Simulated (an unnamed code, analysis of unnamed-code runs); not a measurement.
# The self-interstitial Al_i (4-fold void) in Al2ZnS4 (Fd-3m) at charge +1

How does the lattice of Al2ZnS4 (Fd-3m) respond to Al_i (4-fold void) at charge +1, and which states lie at the filling edge? The model is a cell of 56 host atoms with 1 Al put in.

Main program and level: unnamed code; plane-wave PAW DFT, PBEsol; relaxation and single points of a defect supercell at fixed charge in a uniform background.

### 1. Starting point

The cell holds 57 atoms: 17 Al, 8 Zn and 32 S. Its edges and angles: a = 9.974 Å, b = 9.974 Å, c = 9.974 Å, α = 90.0°, β = 90.0°, γ = 90.0°. It derives from Al2ZnS4 (space group Fd-3m). Nearest the centre at fractional (0.413, 0.125, 0.337): Al57 at 0.00 Å, S25 at 2.22 Å, S47 at 2.22 Å, Zn17 at 2.23 Å, Zn23 at 2.23 Å, S33 at 2.64 Å, S30 at 2.64 Å, Al11 at 2.99 Å. The cell carries charge +1.

Screening for the image-charge correction: ε∞ = 6.54, ε0 = 11.03, from a response run on this crystal (DFPT, PBEsol) at that run's own cell.

The cell's shortest repeat is 10.0 Å.

The total moment is held at 2 μB.

### 2. Geometry, PBEsol

Each atom starts 0.05 Å or so off its site in a random direction: a symmetric start keeps its symmetry, and would miss off-centre moves and Jahn–Teller distortions. Forces are taken at the zone centre alone. The cell holds 1 electron fewer than the neutral one, with a uniform background that keeps it neutral on the whole. The moment is locked at 2 μB to get this spin state; other moments, where tried, are runs of their own.

qp1_M2.relax_smeared/input.yaml reads:

```yaml
crystal:
  lattice:
    - [9.97351626, 0.0, 0.0]
    - [0.0, 9.97351626, 0.0]
    - [0.0, 0.0, 9.97351626]
  atoms:
    - { symbol: Al, position: [0.375, 0.375, 0.625] }
    - { symbol: Al, position: [0.375, 0.875, 0.125] }
    - { symbol: Al, position: [0.875, 0.375, 0.125] }
    - { symbol: Al, position: [0.875, 0.875, 0.625] }
    - { symbol: Al, position: [0.375, 0.125, 0.875] }
    - { symbol: Al, position: [0.375, 0.625, 0.375] }
    - { symbol: Al, position: [0.875, 0.125, 0.375] }
    - { symbol: Al, position: [0.875, 0.625, 0.875] }
    - { symbol: Al, position: [0.125, 0.125, 0.625] }
    - { symbol: Al, position: [0.125, 0.625, 0.125] }
    - { symbol: Al, position: [0.625, 0.125, 0.125] }
    - { symbol: Al, position: [0.625, 0.625, 0.625] }
    - { symbol: Al, position: [0.125, 0.375, 0.875] }
    - { symbol: Al, position: [0.125, 0.875, 0.375] }
    - { symbol: Al, position: [0.625, 0.375, 0.375] }
    - { symbol: Al, position: [0.625, 0.875, 0.875] }
    - { symbol: Zn, position: [0.25, 0.25, 0.25] }
    - { symbol: Zn, position: [0.25, 0.75, 0.75] }
    - { symbol: Zn, position: [0.75, 0.25, 0.75] }
    - { symbol: Zn, position: [0.75, 0.75, 0.25] }
    - { symbol: Zn, position: [0.0, 0.0, 0.0] }
    - { symbol: Zn, position: [0.0, 0.5, 0.5] }
    - { symbol: Zn, position: [0.5, 0.0, 0.5] }
    - { symbol: Zn, position: [0.5, 0.5, 0.0] }
    - { symbol: S, position: [0.38407402, 0.11592598, 0.11592598] }
    - { symbol: S, position: [0.38407402, 0.61592598, 0.61592598] }
    - { symbol: S, position: [0.88407402, 0.11592598, 0.61592598] }
    - { symbol: S, position: [0.88407402, 0.61592598, 0.11592598] }
    - { symbol: S, position: [0.36592598, 0.36592598, 0.86592598] }
    - { symbol: S, position: [0.36592598, 0.86592598, 0.36592598] }
    - { symbol: S, position: [0.86592598, 0.36592598, 0.36592598] }
    - { symbol: S, position: [0.86592598, 0.86592598, 0.86592598] }
    - { symbol: S, position: [0.38407402, 0.38407402, 0.38407402] }
    - { symbol: S, position: [0.38407402, 0.88407402, 0.88407402] }
    - { symbol: S, position: [0.88407402, 0.38407402, 0.88407402] }
    - { symbol: S, position: [0.88407402, 0.88407402, 0.38407402] }
    - { symbol: S, position: [0.36592598, 0.13407402, 0.63407402] }
    - { symbol: S, position: [0.36592598, 0.63407402, 0.13407402] }
    - { symbol: S, position: [0.86592598, 0.13407402, 0.13407402] }
    - { symbol: S, position: [0.86592598, 0.63407402, 0.63407402] }
    - { symbol: S, position: [0.13407402, 0.36592598, 0.63407402] }
    - { symbol: S, position: [0.13407402, 0.86592598, 0.13407402] }
    - { symbol: S, position: [0.63407402, 0.36592598, 0.13407402] }
    - { symbol: S, position: [0.63407402, 0.86592598, 0.63407402] }
    - { symbol: S, position: [0.13407402, 0.13407402, 0.86592598] }
    - { symbol: S, position: [0.13407402, 0.63407402, 0.36592598] }
    - { symbol: S, position: [0.63407402, 0.13407402, 0.36592598] }
    - { symbol: S, position: [0.63407402, 0.63407402, 0.86592598] }
    - { symbol: S, position: [0.11592598, 0.38407402, 0.11592598] }
    - { symbol: S, position: [0.11592598, 0.88407402, 0.61592598] }
    - { symbol: S, position: [0.61592598, 0.38407402, 0.61592598] }
    - { symbol: S, position: [0.61592598, 0.88407402, 0.11592598] }
    - { symbol: S, position: [0.11592598, 0.11592598, 0.38407402] }
    - { symbol: S, position: [0.11592598, 0.61592598, 0.88407402] }
    - { symbol: S, position: [0.61592598, 0.11592598, 0.88407402] }
    - { symbol: S, position: [0.61592598, 0.61592598, 0.38407402] }
    - { symbol: Al, position: [0.413281, 0.125, 0.336719] }
  host:
    repeats: [1, 1, 1]
    atoms:
      - { symbol: Al, position: [0.375, 0.375, 0.625] }
      - { symbol: Al, position: [0.375, 0.875, 0.125] }
      # ... 54 more atoms of the perfect host
total_charge: 1
basis:
  ecutwfc: 420
  xc_grid: 2
hamiltonian:
  xc: pbesol
  pseudopotentials: { kind: paw, paw: { folder: soft_1 }, xc_functional: pbe }
kpoints:
  mp_grid: { grid: [1, 1, 1] }
magnetization:
  spin_polarized: true
  initial_magnetization: 2
  spin_locking: { lock_magnetization: hard }
scf:
  occupations: { method: fermi_dirac, width: 0.01 }
  max_iter: 80
output:
  forces: true
  charged_corrections:
    epsilon: 6.54
    static_epsilon: 11.03
    defect_position: [0.413281, 0.125, 0.336719]
relax:
  f_tol: 0.01
  max_steps: 80
  random_displacement: { amplitude: 0.05, seed: 641 }
checkpoint:
  write: "../qp1_M2.relax_smeared.run"
  compress: false
  write_wavefunctions: true
  write_every: 100000
```

The run is started by

```console
$ dft run input.yaml --threads 4 --pin off --max-ram 7536MiB --backend cpu --events-out ev --progress --plain --runs-dir out
```

Numbers of over 12 decimals in the logs are rounded to 6 here.

The program printed:

```text
[... repeated set-up lines and file paths are left out, and long positions are rounded to six places ...]
Engine: dft, aarch64-unknown-linux-gnu
Pseudopotentials: kind: paw
Pseudopotential: Al, paw, valence charge 3, recommended cutoff 420 eV (normal), soft_1/Al.paw
Pseudopotential: Zn, paw, valence charge 12, recommended cutoff 420 eV (normal), soft_1/Zn.paw
Pseudopotential: S, paw, valence charge 6, recommended cutoff 420 eV (normal), soft_1/S.paw
Functional definition: PBEsol
  exchange = pbesol_x
  correlation = pbesol_c
Crystal: 57 atoms, lattice volume = 992.076 Å³
Basis set: ecut = 420 eV, 19381 PW (Γ), exchange–correlation on 144×144×144 points (8 copies of the dense FFT grid, shifted against one another)
Bands: 227, of which v1, the nominal top of the filled ones, is band 169 counted from 1 (168 counted from 0)
Symmetry: 1 space group operations
k-points: 1
Non-local potential: Al, projectors of the file, l = 0: 2, l = 1: 2, l = 2: 1
Non-local potential: Zn, projectors of the file, l = 0: 2, l = 1: 2, l = 2: 3, l = 3: 1
Non-local potential: S, projectors of the file, l = 0: 2, l = 1: 2, l = 2: 1
PAW form: soft (Blöchl's): semilocal exchange-correlation on the pseudo side does not see the compensation charge
PAW frozen core: Al, regenerated for the run's functional, and the local potential with it (the file was generated under x = pbe(κ = 0.804, μ = 0.219515), c = pbe(β = 0.066725))
PAW frozen core: Zn, regenerated for the run's functional, and the local potential with it (the file was generated under x = pbe(κ = 0.804, μ = 0.219515), c = pbe(β = 0.066725))
PAW frozen core: S, regenerated for the run's functional, and the local potential with it (the file was generated under x = pbe(κ = 0.804, μ = 0.219515), c = pbe(β = 0.066725))
PAW one-centre angular grid: Al, 110 points (default); XC on 64 Gauss nodes
PAW one-centre angular grid: Zn, 590 points (default); XC on 64 Gauss nodes
PAW one-centre angular grid: S, 110 points (default); XC on 64 Gauss nodes
Initial density: superposition of atomic densities (chi_scale 0.1, normalization cell, long waves kept (reshape's long-wave potential 0.15 eV rms))
Starting moments: Σ|m| = 2 μB on 57 of 57 sites
Initial wavefunctions: pseudopotential atomic-orbital guess
Functional: x = pbesol(κ = 0.804, μ = 0.123457), c = pbesol(β = 0.046)
SCF iter   1: F=—  HF=-63548.542543 eV  |F-HF|=—  |Δ(HF+E_count)|=         —  Δρ=2.85e-2 (↑2.69e-2 ↓2.85e-2)  dr2=2.34e1  dr2_m=6.92e-2  M=2.000 μB ∫|m|=2.005 μB  β_m=0.30  ethr=3.10e-3  ⟨swp⟩=10.5  Hψ=2772  notcnv=0  defer=45
preconditioner: auto → Resta (q_TF=auto, 2.280 Å⁻¹)  ε∞=4.7  [insulator: Δε(μ)=0.148 eV  Ē_g=11.233 eV  σ=0.010 eV  W_gap=1.00  n_scr=202 (ndim 8)  ℏωp=21.7 eV  f_vac=0.000  D(μ)=0.12/eV (n_scr^D=0)  ε∞_Penn≈4.7]
spin=Collinear: Resta preconditioning applied to the charge; magnetization (m = ρ↑ − ρ↓) channel mixes plain (no charge-response kernel on spin).
SCF iter   2: F=—  HF=-63543.863525 eV  |F-HF|=—  |Δ(HF+E_count)|=    4.68e0  Δρ=1.60e-2 (↑1.50e-2 ↓1.60e-2)  dr2=8.58e0  dr2_m=2.89e-2  M=2.000 μB ∫|m|=2.005 μB  β_m=0.47  ethr=3.10e-3  ⟨swp⟩=2.5  Hψ=814  notcnv=0  defer=103
SCF iter   3: F=—  HF=-63541.374475 eV  |F-HF|=—  |Δ(HF+E_count)|=    2.49e0  Δρ=5.88e-3 (↑5.50e-3 ↓5.88e-3)  dr2=1.10e0  dr2_m=2.95e-3  M=2.000 μB ∫|m|=2.027 μB  β_m=0.53  ethr=2.54e-3  ⟨swp⟩=3.5  Hψ=758  notcnv=0  defer=103
SCF iter   4: F=—  HF=-63541.210138 eV  |F-HF|=—  |Δ(HF+E_count)|=   1.64e-1  Δρ=2.55e-3 (↑2.55e-3 ↓2.47e-3)  dr2=1.45e-1  dr2_m=5.09e-4  M=2.000 μB ∫|m|=2.047 μB  β_m=0.76  ethr=3.25e-4  ⟨swp⟩=3.0  Hψ=645  notcnv=0  defer=103
SCF iter   5: F=—  HF=-63541.237229 eV  |F-HF|=—  |Δ(HF+E_count)|=   2.71e-2  Δρ=1.06e-3 (↑1.01e-3 ↓1.06e-3)  dr2=2.64e-2  dr2_m=2.83e-4  M=2.000 μB ∫|m|=2.059 μB  β_m=0.67  ethr=4.29e-5  ⟨swp⟩=3.0  Hψ=821  notcnv=0  defer=103
SCF iter   6: F=—  HF=-63541.230437 eV  |F-HF|=—  |Δ(HF+E_count)|=   6.79e-3  Δρ=4.78e-4 (↑4.78e-4 ↓4.24e-4)  dr2=5.62e-3  dr2_m=7.43e-5  M=2.000 μB ∫|m|=2.061 μB  β_m=0.58  ethr=7.81e-6  ⟨swp⟩=3.0  Hψ=783  notcnv=0  defer=103
SCF iter   7: F=—  HF=-63541.229599 eV  |F-HF|=—  |Δ(HF+E_count)|=   8.38e-4  Δρ=1.54e-4 (↑1.54e-4 ↓1.32e-4)  dr2=8.32e-4  dr2_m=1.27e-5  M=2.000 μB ∫|m|=2.061 μB  β_m=0.79  ethr=1.66e-6  ⟨swp⟩=2.0  Hψ=727  notcnv=0  defer=103
SCF iter   8: F=—  HF=-63541.230947 eV  |F-HF|=—  |Δ(HF+E_count)|=   1.35e-3  Δρ=4.91e-5 (↑4.91e-5 ↓4.62e-5)  dr2=1.43e-4  dr2_m=5.08e-7  M=2.000 μB ∫|m|=2.061 μB  β_m=0.89  ethr=2.46e-7  ⟨swp⟩=2.0  Hψ=588  notcnv=0  defer=103
SCF iter   9: F=—  HF=-63541.231031 eV  |F-HF|=—  |Δ(HF+E_count)|=   8.37e-5  Δρ=1.82e-5 (↑1.78e-5 ↓1.82e-5)  dr2=1.49e-5  dr2_m=7.42e-8  M=2.000 μB ∫|m|=2.061 μB  β_m=0.91  ethr=4.22e-8  ⟨swp⟩=2.0  Hψ=621  notcnv=0  defer=103
SCF iter  10: F=—  HF=-63541.231038 eV  |F-HF|=—  |Δ(HF+E_count)|=   7.37e-6  Δρ=1.92e-5 (↑1.92e-5 ↓1.90e-5)  dr2=7.76e-6  dr2_m=1.71e-8  M=2.000 μB ∫|m|=2.061 μB  β_m=0.73  ethr=4.42e-9  ⟨swp⟩=2.0  Hψ=650  notcnv=0  defer=103
SCF iter  11: F=-63541.231035 eV  HF=-63541.231036 eV  |F-HF|=7.21e-7  |Δ(HF+E_count)|=   2.44e-6  Δρ=6.16e-6 (↑6.16e-6 ↓6.12e-6)  dr2=9.03e-7  dr2_m=7.06e-9  M=2.000 μB ∫|m|=2.061 μB  ethr=7.40e-10  ⟨swp⟩=3.0  Hψ=1514  notcnv=0
SCF 1 converged in 11 iterations: F = -63541.231035 eV  dr2 = 9.03e-7
  greatest PAW one-centre occupation: 0.985 electrons in one spin orbital (limit 2), on the Zn atom at site 16 (counted from 0), in its partial waves of l = 2
relax step   1: F+E_penalty+E_count = -63541.23103514 eV  Δ(F+E_penalty+E_count) = +0.000e0 eV  max|allowed force component| = 3.099e0 eV/Å  Δτ_max = 0.0000 Å  (11 SCF iters, dr2 threshold 2.50e-6 eV, accepted)
[... the SCF cycles and remarks between the steps are left out from here to the last step ...]
relax step   2: F+E_penalty+E_count = -63543.04737659 eV  Δ(F+E_penalty+E_count) = -1.816e0 eV  max|allowed force component| = 1.639e0 eV/Å  Δτ_max = 0.1565 Å  (6 SCF iters, dr2 threshold 1.00e-4 eV, accepted)
relax step   3: F+E_penalty+E_count = -63543.68584838 eV  Δ(F+E_penalty+E_count) = -6.385e-1 eV  max|allowed force component| = 7.766e-1 eV/Å  Δτ_max = 0.2000 Å  (6 SCF iters, dr2 threshold 1.00e-4 eV, accepted)
relax step   4: F+E_penalty+E_count = -63543.87367425 eV  Δ(F+E_penalty+E_count) = -1.878e-1 eV  max|allowed force component| = 1.022e-1 eV/Å  Δτ_max = 0.2000 Å  (6 SCF iters, dr2 threshold 1.00e-4 eV, accepted)
relax step   5: F+E_penalty+E_count = -63543.88936624 eV  Δ(F+E_penalty+E_count) = -1.569e-2 eV  max|allowed force component| = 1.095e-1 eV/Å  Δτ_max = 0.0316 Å  (8 SCF iters, dr2 threshold 6.53e-7 eV, accepted)
[...]
relax step  17: F+E_penalty+E_count = -63543.93903665 eV  Δ(F+E_penalty+E_count) = -3.040e-3 eV  max|allowed force component| = 4.589e-2 eV/Å  Δτ_max = 0.0550 Å  (7 SCF iters, dr2 threshold 1.36e-7 eV, accepted)
relax step  18: F+E_penalty+E_count = -63543.94731868 eV  Δ(F+E_penalty+E_count) = -8.282e-3 eV  max|allowed force component| = 1.217e-1 eV/Å  Δτ_max = 0.0844 Å  (7 SCF iters, dr2 threshold 2.11e-6 eV, accepted)
relax step  19: F+E_penalty+E_count = -63543.97983142 eV  Δ(F+E_penalty+E_count) = -3.251e-2 eV  max|allowed force component| = 1.805e-1 eV/Å  Δτ_max = 0.1234 Å  (6 SCF iters, dr2 threshold 1.48e-5 eV, accepted)
relax step  20: F+E_penalty+E_count = -63544.00565425 eV  Δ(F+E_penalty+E_count) = -2.582e-2 eV  max|allowed force component| = 4.108e-1 eV/Å  Δτ_max = 0.1898 Å  (6 SCF iters, dr2 threshold 3.26e-5 eV, accepted)
relax step  21: F+E_penalty+E_count = -63544.14551414 eV  Δ(F+E_penalty+E_count) = -1.399e-1 eV  max|allowed force component| = 3.254e-1 eV/Å  Δτ_max = 0.1953 Å  (6 SCF iters, dr2 threshold 1.00e-4 eV, accepted)
relax step  22: F+E_penalty+E_count = -63544.26707912 eV  Δ(F+E_penalty+E_count) = -1.216e-1 eV  max|allowed force component| = 2.513e-1 eV/Å  Δτ_max = 0.1942 Å  (6 SCF iters, dr2 threshold 6.64e-5 eV, accepted)
relax step  23: F+E_penalty+E_count = -63544.35836310 eV  Δ(F+E_penalty+E_count) = -9.128e-2 eV  max|allowed force component| = 1.775e-1 eV/Å  Δτ_max = 0.1949 Å  (6 SCF iters, dr2 threshold 3.77e-5 eV, accepted)
relax step  24: F+E_penalty+E_count = -63544.39621436 eV  Δ(F+E_penalty+E_count) = -3.785e-2 eV  max|allowed force component| = 2.586e-1 eV/Å  Δτ_max = 0.1520 Å  (6 SCF iters, dr2 threshold 1.57e-5 eV, accepted)
relax step  25: F+E_penalty+E_count = -63544.41313400 eV  Δ(F+E_penalty+E_count) = -1.692e-2 eV  max|allowed force component| = 1.641e-1 eV/Å  Δτ_max = 0.0925 Å  (5 SCF iters, dr2 threshold 3.34e-5 eV, accepted)
relax step  26: F+E_penalty+E_count = -63544.42121504 eV  Δ(F+E_penalty+E_count) = -8.081e-3 eV  max|allowed force component| = 4.768e-2 eV/Å  Δτ_max = 0.0236 Å  (5 SCF iters, dr2 threshold 1.08e-5 eV, accepted)
relax step  27: F+E_penalty+E_count = -63544.42289748 eV  Δ(F+E_penalty+E_count) = -1.682e-3 eV  max|allowed force component| = 7.740e-3 eV/Å  Δτ_max = 0.0084 Å  (6 SCF iters, dr2 threshold 1.92e-7 eV, accepted)
iter 1 solved again at ethr=3.52e-11 eV; its pass at ethr=3.10e-3 eV (dr2=1.19e-7 eV) is discarded
SCF iter   1: F=—  HF=-63544.422898 eV  |F-HF|=—  |Δ(HF+E_count)|=         —  Δρ=1.48e-6 (↑1.43e-6 ↓1.48e-6)  dr2=1.19e-7  dr2_m=4.76e-10  M=2.000 μB ∫|m|=2.104 μB  β_m=0.30  ethr=3.52e-11  ⟨swp⟩=1.0  Hψ=1268  notcnv=0  defer=107
SCF iter   2: F=-63544.422898 eV  HF=-63544.422898 eV  |F-HF|=2.15e-8  |Δ(HF+E_count)|=   1.08e-8  Δρ=9.54e-7 (↑9.29e-7 ↓9.54e-7)  dr2=6.80e-8  dr2_m=2.86e-10  M=2.000 μB ∫|m|=2.104 μB  ethr=2.96e-11  ⟨swp⟩=2.0  Hψ=1122  notcnv=0
SCF 28 converged in 2 iterations: F = -63544.422898 eV  dr2 = 6.80e-8
relax step  28: F+E_penalty+E_count = -63544.42289750 eV  Δ(F+E_penalty+E_count) = -2.345e-8 eV  max|allowed force component| = 7.747e-3 eV/Å  Δτ_max = 0.0000 Å  (2 SCF iters, accepted)
NSCF: frozen V_eff on 1 k-points
the band table was solved once a step of the walk had ended and its energy, with any forces and stress, was formed, with the checks that follow a solve (2288 applications of the Hamiltonian). They found nothing against the state; [...]
SCF converged after 2 iterations
Magnetization: 2.0000 μB (170.0000 up, 168.0000 down)
Absolute magnetization: 2.1073 μB (∫|ρ↑−ρ↓|, with the PAW one-centre terms)
Spin contamination: 0.0021 ħ² per cell (⟨S²⟩ above its minimum at these occupations)
Per-site moments (μB) at R_I (Å): [(0.00358986, 0.977736), (0.00427338, 0.979232), (0.00383359, 0.981569), [... 54 left out ...]
Free energy (F): -63544.422898 eV
Harris-Foulkes:  -63544.422898 eV  (|F-HF|=2.15e-8)
Internal energy: -63544.422898 eV  (E = F + TS)
E sigma→0 (E₀):  -63544.422898 eV
Fermi energy:    8.008442 (↑ 8.454031, ↓ 7.184694) eV
--- Per-component energies (eV) ---
  E_band       = 371.533125
  E_kinetic    = 5021.585675
  E_local      = -22370.738096  (includes V_loc(G=0)·N_el)
  E_nonlocal   = 7826.854430
  E_hartree    = 8602.280180
  E_xc         = -4103.380411
  E_vxc        = -3592.050561  (∫ρ·V_xc dr)
  E_paw        = -41591.326538  (= ΣΔE_a)
  E_vpaw       = -3718.678816  (= ΣTr[D̂ρ^β])
  E_aug_tail   = -0.001946  (compensation charges beyond the density's cutoff)
  E_ewald      = -16938.382782
  E_core_change = 8.686591  (= ΣΔE_core)
  E_smearing   = -0.000000  (= −TS)
  E_closure    = -0.000000  (closes the sum)
  E_deformation_potential = 13.631682  (in the stress; not in F)
  Σ components = -63544.422898   (vs F -63544.422898, Δ=0.00e0)
--- Forces (eV/Å), atoms counted from 1 ---
  atom   1  Al     0.00218473    -0.00029778     0.00116339
  atom   2  Al    -0.00122523    -0.00521258     0.00668580
  [... 8 atoms left out ...]
  atom  11  Al     0.00444310     0.00097906     0.00468269
  [... 5 atoms left out ...]
  atom  17  Zn    -0.00275777     0.00081424    -0.00774634
  [... 5 atoms left out ...]
  atom  23  Zn    -0.00465627    -0.00010378    -0.00536758
  [... 1 atom left out ...]
  atom  25  S     -0.00068076     0.00289178    -0.00665358
  [... 4 atoms left out ...]
  atom  30  S      0.00241088     0.00140012     0.00298662
  [... 2 atoms left out ...]
  atom  33  S     -0.00182030    -0.00061782     0.00394370
  [... 3 atoms left out ...]
  atom  37  S      0.00247197     0.00033615     0.00639358
  [... 9 atoms left out ...]
  atom  47  S      0.00051372    -0.00031717     0.00362553
  [... 5 atoms left out ...]
  atom  53  S      0.00019636     0.00324994     0.00402462
  [... 3 atoms left out ...]
  atom  57  Al     0.00277272    -0.00577240     0.00178420
  max |Σ_I F_I| component: 5.24e-5 eV/Å
--- Charged-cell corrections in eV (Makov–Payne, q = +1.000 e, ε = 11.030) ---
  F (periodic)     = -63544.422898  (uncorrected; the corrections below are reported, never added to it)
  E_corr1          = +0.185696  (monopole, q²α_M/2εL)
  F Makov-Payne    = -63544.237201  (F + E_corr1; no measured alignment; for a localised charge, not one spread in a band: unchecked)
  no potential alignment in this run, which stands beside a crystal: run the host's input off dft write-host-input, and read the two finished runs by dft place-levels (neither reads a slab, a wire or a sheet, whose cell leaves a vacuum)
--- Band table (eV) ---
  k-point 0 ↑: bands = ["-7.6037", "-6.8211", "-6.7717", "-6.7555", [... 219 left out ...] "13.6224", "13.6742", "13.6815", "13.7132"]
  k-point 0 ↓: bands = ["-7.5704", "-6.7955", "-6.7403", "-6.7334", [... 219 left out ...] "13.6752", "13.7228", "13.7431", "13.7566"]
--- Relaxed structure (28 steps of the walk, 25 accepted, 0 SCFs on fresh bases) ---
  F+E_penalty+E_count = -63544.42289750 eV   max|allowed force component| = 7.747e-3 eV/Å
  atoms:
    - { symbol: Al, position: [0.380726, 0.375729, 0.628051] }
    - { symbol: Al, position: [0.379830, 0.870671, 0.118138] }
    [... 8 atoms left out ...]
    - { symbol: Al, position: [0.630071, 0.120909, 0.118145] }
    [... 5 atoms left out ...]
    - { symbol: Zn, position: [0.148080, 0.352696, 0.333595] }
    [... 5 atoms left out ...]
    - { symbol: Zn, position: [0.513731, -0.012896, 0.511753] }
    [... 1 atom left out ...]
    - { symbol: S, position: [0.387812, 0.112896, 0.116843] }
    [... 4 atoms left out ...]
    - { symbol: S, position: [0.369429, 0.872762, 0.365806] }
    [... 2 atoms left out ...]
    - { symbol: S, position: [0.383766, 0.373234, 0.382343] }
    [... 3 atoms left out ...]
    - { symbol: S, position: [0.369166, 0.131535, 0.627022] }
    [... 9 atoms left out ...]
    - { symbol: S, position: [0.627967, 0.131307, 0.365778] }
    [... 5 atoms left out ...]
    - { symbol: S, position: [0.127517, 0.116966, 0.382351] }
    [... 3 atoms left out ...]
    - { symbol: Al, position: [0.359952, 0.140814, 0.341283] }
```

The job ended after 4.7 min (4 threads of Arm Neoverse V1, shared host; peak memory 1.6 GiB).

(Part 1 of 2 ends here.)

[Logs are printed without paths, hosts, clocks, repeated set-up lines and the standing remarks that a program may print on its own settings, such as how far it seeks lower states.]

[Hosts, paths, dates, database ids (printed as entryN), source tags and the programs' standing remarks are cut or masked in the printed files.]

[A defect's name tells the site on which it was built; relaxed atoms can leave that site.]

[For some hosts the program warned that the k-mesh of the response run may be too coarse for force constants and the static dielectric constant; such warnings are not shown here.]
